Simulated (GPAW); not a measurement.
# SnS2 (Berndtite-2T): convergence and level of theory in optics, part 2 of 2

How far do the settings move the optical read-outs of SnS2 (Berndtite-2T)? The cell comes from an older database entry, whose edges can differ from later determinations, mostly by under a per cent.

GPAW 26.7.0; DFT, LDA, plane-wave PAW (GPAW data sets), scalar-relativistic, RPA, optical limit.

So far, electronic dielectric constant ε∞, mean over x, y and z (by symmetry where fewer were run): step 4 (dielectric function, RPA) 7.89.

The database entry behind the starting cell differs from later determinations by our own check (c about 0.5 % short), so it need not match the best structure at ambient conditions.

## (7) Broadening, 0.5 eV

The broadening is typed; it stands in for lifetimes and for the finite mesh, and it sets peak heights.

The input, df.py:

```python
from gpaw.response.df import DielectricFunction

df = DielectricFunction('full.gpw', frequencies={'type': 'nonlinear', 'domega0': 0.03, 'omega2': 8},
                        ecut=50,
                        eta=0.5,
                        nbands=46,
                        txt='df.txt')
for direction in ['x']:
    df.get_dielectric_function(xc='RPA', direction=direction, filename=f'df_{direction}.csv')
```

Started as:

```bash
$ OMP_NUM_THREADS=1 python df.py
```

Numbers of over 12 decimals in the logs are rounded to 6 here.

Log:

```text
Using integrator: PointIntegrator
NonLinearFrequencyDescriptor(from 0.000 to 52.232 eV, 471 points)
Nonperiodic BCs:  [False False False]
Using integrator: PointIntegrator
NonLinearFrequencyDescriptor(from 0.000 to 52.232 eV, 471 points)
Nonperiodic BCs:  [False False False]

Calculating chi0 body with:
    Ground state adapter containing:
    Number of spins: 1
    Number of kpoints: 1728
    Number of irreducible kpoints: 193
    Number of completely occupied states: 13
    Number of partially occupied states: 13

    Linear response parametrization:
    q_c: [0.0, 0.0, 0.0]
[...]
Calculating chi0 optical extensions with:
    Ground state adapter containing:
    Number of spins: 1
    Number of kpoints: 1728
    Number of irreducible kpoints: 193
    Number of completely occupied states: 13
    Number of partially occupied states: 13

    Linear response parametrization:
    Number of frequency points: 471
    Planewave cutoff: 50.0
    Number of bands: 46
    Number of planewaves: 55
    Broadening (eta): 0.5
Integrating chi0 head and wings.

Symmetries of q_c:
    Direct symmetries (Uq -> q): 12
    Indirect symmetries (TUq -> q): 0
In total 12 allowed symmetries.

193 groups of equivalent kpoints. 88.831019% reduction.

Integral kind: spectral function wings
```

Elapsed: 48 s, on 1 thread of Arm Neoverse V1, shared host; peak memory 0.31 GiB.

Numbers from this step:

* electronic dielectric constant ε∞ along x: 8.517
* main peak of Im epsilon, first axis: 4.793 eV
* centre of weight of the strongest loss peak in the window: 18.63 eV

The runs together. The Im ε by photon energy; read off at these points:

```tsv
photon energy (eV)	base run	broadening, 0.5 eV
0.0	0	0
1.0	0.224	0.517
2.0	1.80	2.10
3.0	4.50	4.71
4.0	10.5	8.91
4.7	13.1	10.6
4.8	12.6	10.6
5.0	11.5	10.6
5.3	13.0	10.4
6.0	7.97	8.14
7.0	6.21	5.96
8.0	3.27	3.81
9.0	3.55	3.37
10.0	2.49	2.57
11.0	1.83	1.92
12.0	1.33	1.43
13.0	1.05	1.13
14.0	0.915	0.974
15.0	0.785	0.818
16.0	0.588	0.632
17.0	0.474	0.510
18.0	0.384	0.425
19.0	0.357	0.386
20.0	0.350	0.366
21.0	0.294	0.316
22.0	0.245	0.261
23.0	0.199	0.220
24.0	0.186	0.207
```

ε∞ along x goes from 8.61 to 8.52, the main peak goes from 4.66 to 4.79 eV and the centre of weight of the strongest loss peak stays at 18.6 eV, at about the same cost with the bands' step included (this step alone took 48 s, against 47 s). The two runs hold different numbers of directions, so their times don't compare closely.

## (8) Fewer bands

The geometry of step 4 again, with the band count changed.

How many empty bands does the window need?

df.py: that of step 7 with these lines changed.

```diff
@@ -4,4 +4,4 @@
                         ecut=50,
-                        eta=0.5,
-                        nbands=46,
+                        eta=0.2,
+                        nbands=24,
                         txt='df.txt')
```

Started as:

```bash
$ OMP_NUM_THREADS=1 python df.py
```

Log:

```text
Using integrator: PointIntegrator
NonLinearFrequencyDescriptor(from 0.000 to 36.748 eV, 423 points)
Nonperiodic BCs:  [False False False]
Using integrator: PointIntegrator
NonLinearFrequencyDescriptor(from 0.000 to 36.748 eV, 423 points)
Nonperiodic BCs:  [False False False]

Calculating chi0 body with:
    Ground state adapter containing:
    Number of spins: 1
    Number of kpoints: 1728
    Number of irreducible kpoints: 193
    Number of completely occupied states: 13
    Number of partially occupied states: 13

    Linear response parametrization:
    q_c: [0.0, 0.0, 0.0]
[...]
Calculating chi0 optical extensions with:
    Ground state adapter containing:
    Number of spins: 1
    Number of kpoints: 1728
    Number of irreducible kpoints: 193
    Number of completely occupied states: 13
    Number of partially occupied states: 13

    Linear response parametrization:
    Number of frequency points: 423
    Planewave cutoff: 50.0
    Number of bands: 24
    Number of planewaves: 55
    Broadening (eta): 0.2
Integrating chi0 head and wings.

Symmetries of q_c:
    Direct symmetries (Uq -> q): 12
    Indirect symmetries (TUq -> q): 0
In total 12 allowed symmetries.

193 groups of equivalent kpoints. 88.831019% reduction.

Integral kind: spectral function wings
```

Wall time 23 s (1 thread); peak memory 0.3 GiB.

Read-outs, printed or worked out from the files:

```
electronic dielectric constant ε∞ along x : 8.504
main peak of Im epsilon, first axis       : 4.664 eV
```

The runs together. The Im ε by photon energy; read off at these points:

```tsv
photon energy (eV)	base run	fewer bands
0.0	0	0
1.0	0.224	0.222
2.0	1.80	1.79
3.0	4.50	4.43
4.0	10.5	10.4
4.7	13.1	13.0
5.0	11.5	11.3
5.3	13.0	12.8
6.0	7.97	7.71
7.0	6.21	6.18
8.0	3.27	3.28
9.0	3.55	3.53
10.0	2.49	2.54
11.0	1.83	1.93
12.0	1.33	-
13.0	1.05	-
14.0	0.915	-
15.0	0.785	-
16.0	0.588	-
17.0	0.474	-
18.0	0.384	-
19.0	0.357	-
20.0	0.350	-
21.0	0.294	-
22.0	0.245	-
23.0	0.199	-
24.0	0.186	-
```

ε∞ along x goes from 8.61 to 8.50 and the main peak stays at 4.66 eV, at about the same cost with the bands' step included (this step alone took 23 s, against 47 s). The two runs hold different numbers of directions, so their times don't compare closely.

## (9) Runs side by side

Missteps, static runs and runs along another axis are left out of this table.

Times include the step that made the bands; memory is that of the last step alone.

Times are for 1 thread of Arm Neoverse V1, shared host. The series side by side:

```tsv
no.	run	electronic dielectric constant ε∞ along x	main peak of Im epsilon, first axis (eV)	time	memory (GiB)
1	dielectric function, RPA	8.607	4.663	6.5 min	0.31
2	ALDA kernel	9.011	4.631	6.5 min	0.67
3	broadening, 0.5 eV	8.517	4.793	6.5 min	0.31
4	fewer bands	8.504	4.664	6.1 min	0.3
```

## (10) Outcome

| Item | Value |
| --- | --- |
| electronic dielectric constant ε∞, mean over x, y and z (by symmetry where fewer were run) (RPA) | 7.89 |
| main peak of Im epsilon, first axis | 4.66 eV |
| centre of weight of the strongest loss peak in the window, first axis | 18.6 eV |

What this shows: ε∞ moves most in “ALDA kernel, E ∥ x” (+5 %), “fewer bands, E ∥ x” (-1 %) and “broadening, 0.5 eV, E ∥ x” (-1 %). It changes by under 1 % in “local-field cutoff, 100 eV, E ∥ z”. On the mesh the gap is 1.24 eV and the least direct gap 1.73 eV, so on this mesh the band edges lie at different points. Across the runs of step 9 the electronic dielectric constant ε∞ along x runs from 8.50 (fewer bands) to 9.01 (ALDA kernel). In the base spectrum excitons and phonon-assisted transitions are missing; LDA gaps are as a rule too small, which pulls the onset down and ε∞ up. Spin-orbit coupling is left out although heavy atoms are present. The sum runs over mesh points, so small or evenly spaced maxima can still be ripples of the mesh.

[Machine, clock and banner lines and Python warnings are left out of the logs.]

[Logs are printed without paths, hosts, clocks, repeated set-up lines and the standing remarks that a program may print on its own settings, such as how far it seeks lower states.]

[Hosts, paths, dates, database ids (printed as entryN), source tags and the programs' standing remarks are cut or masked in the printed files.]
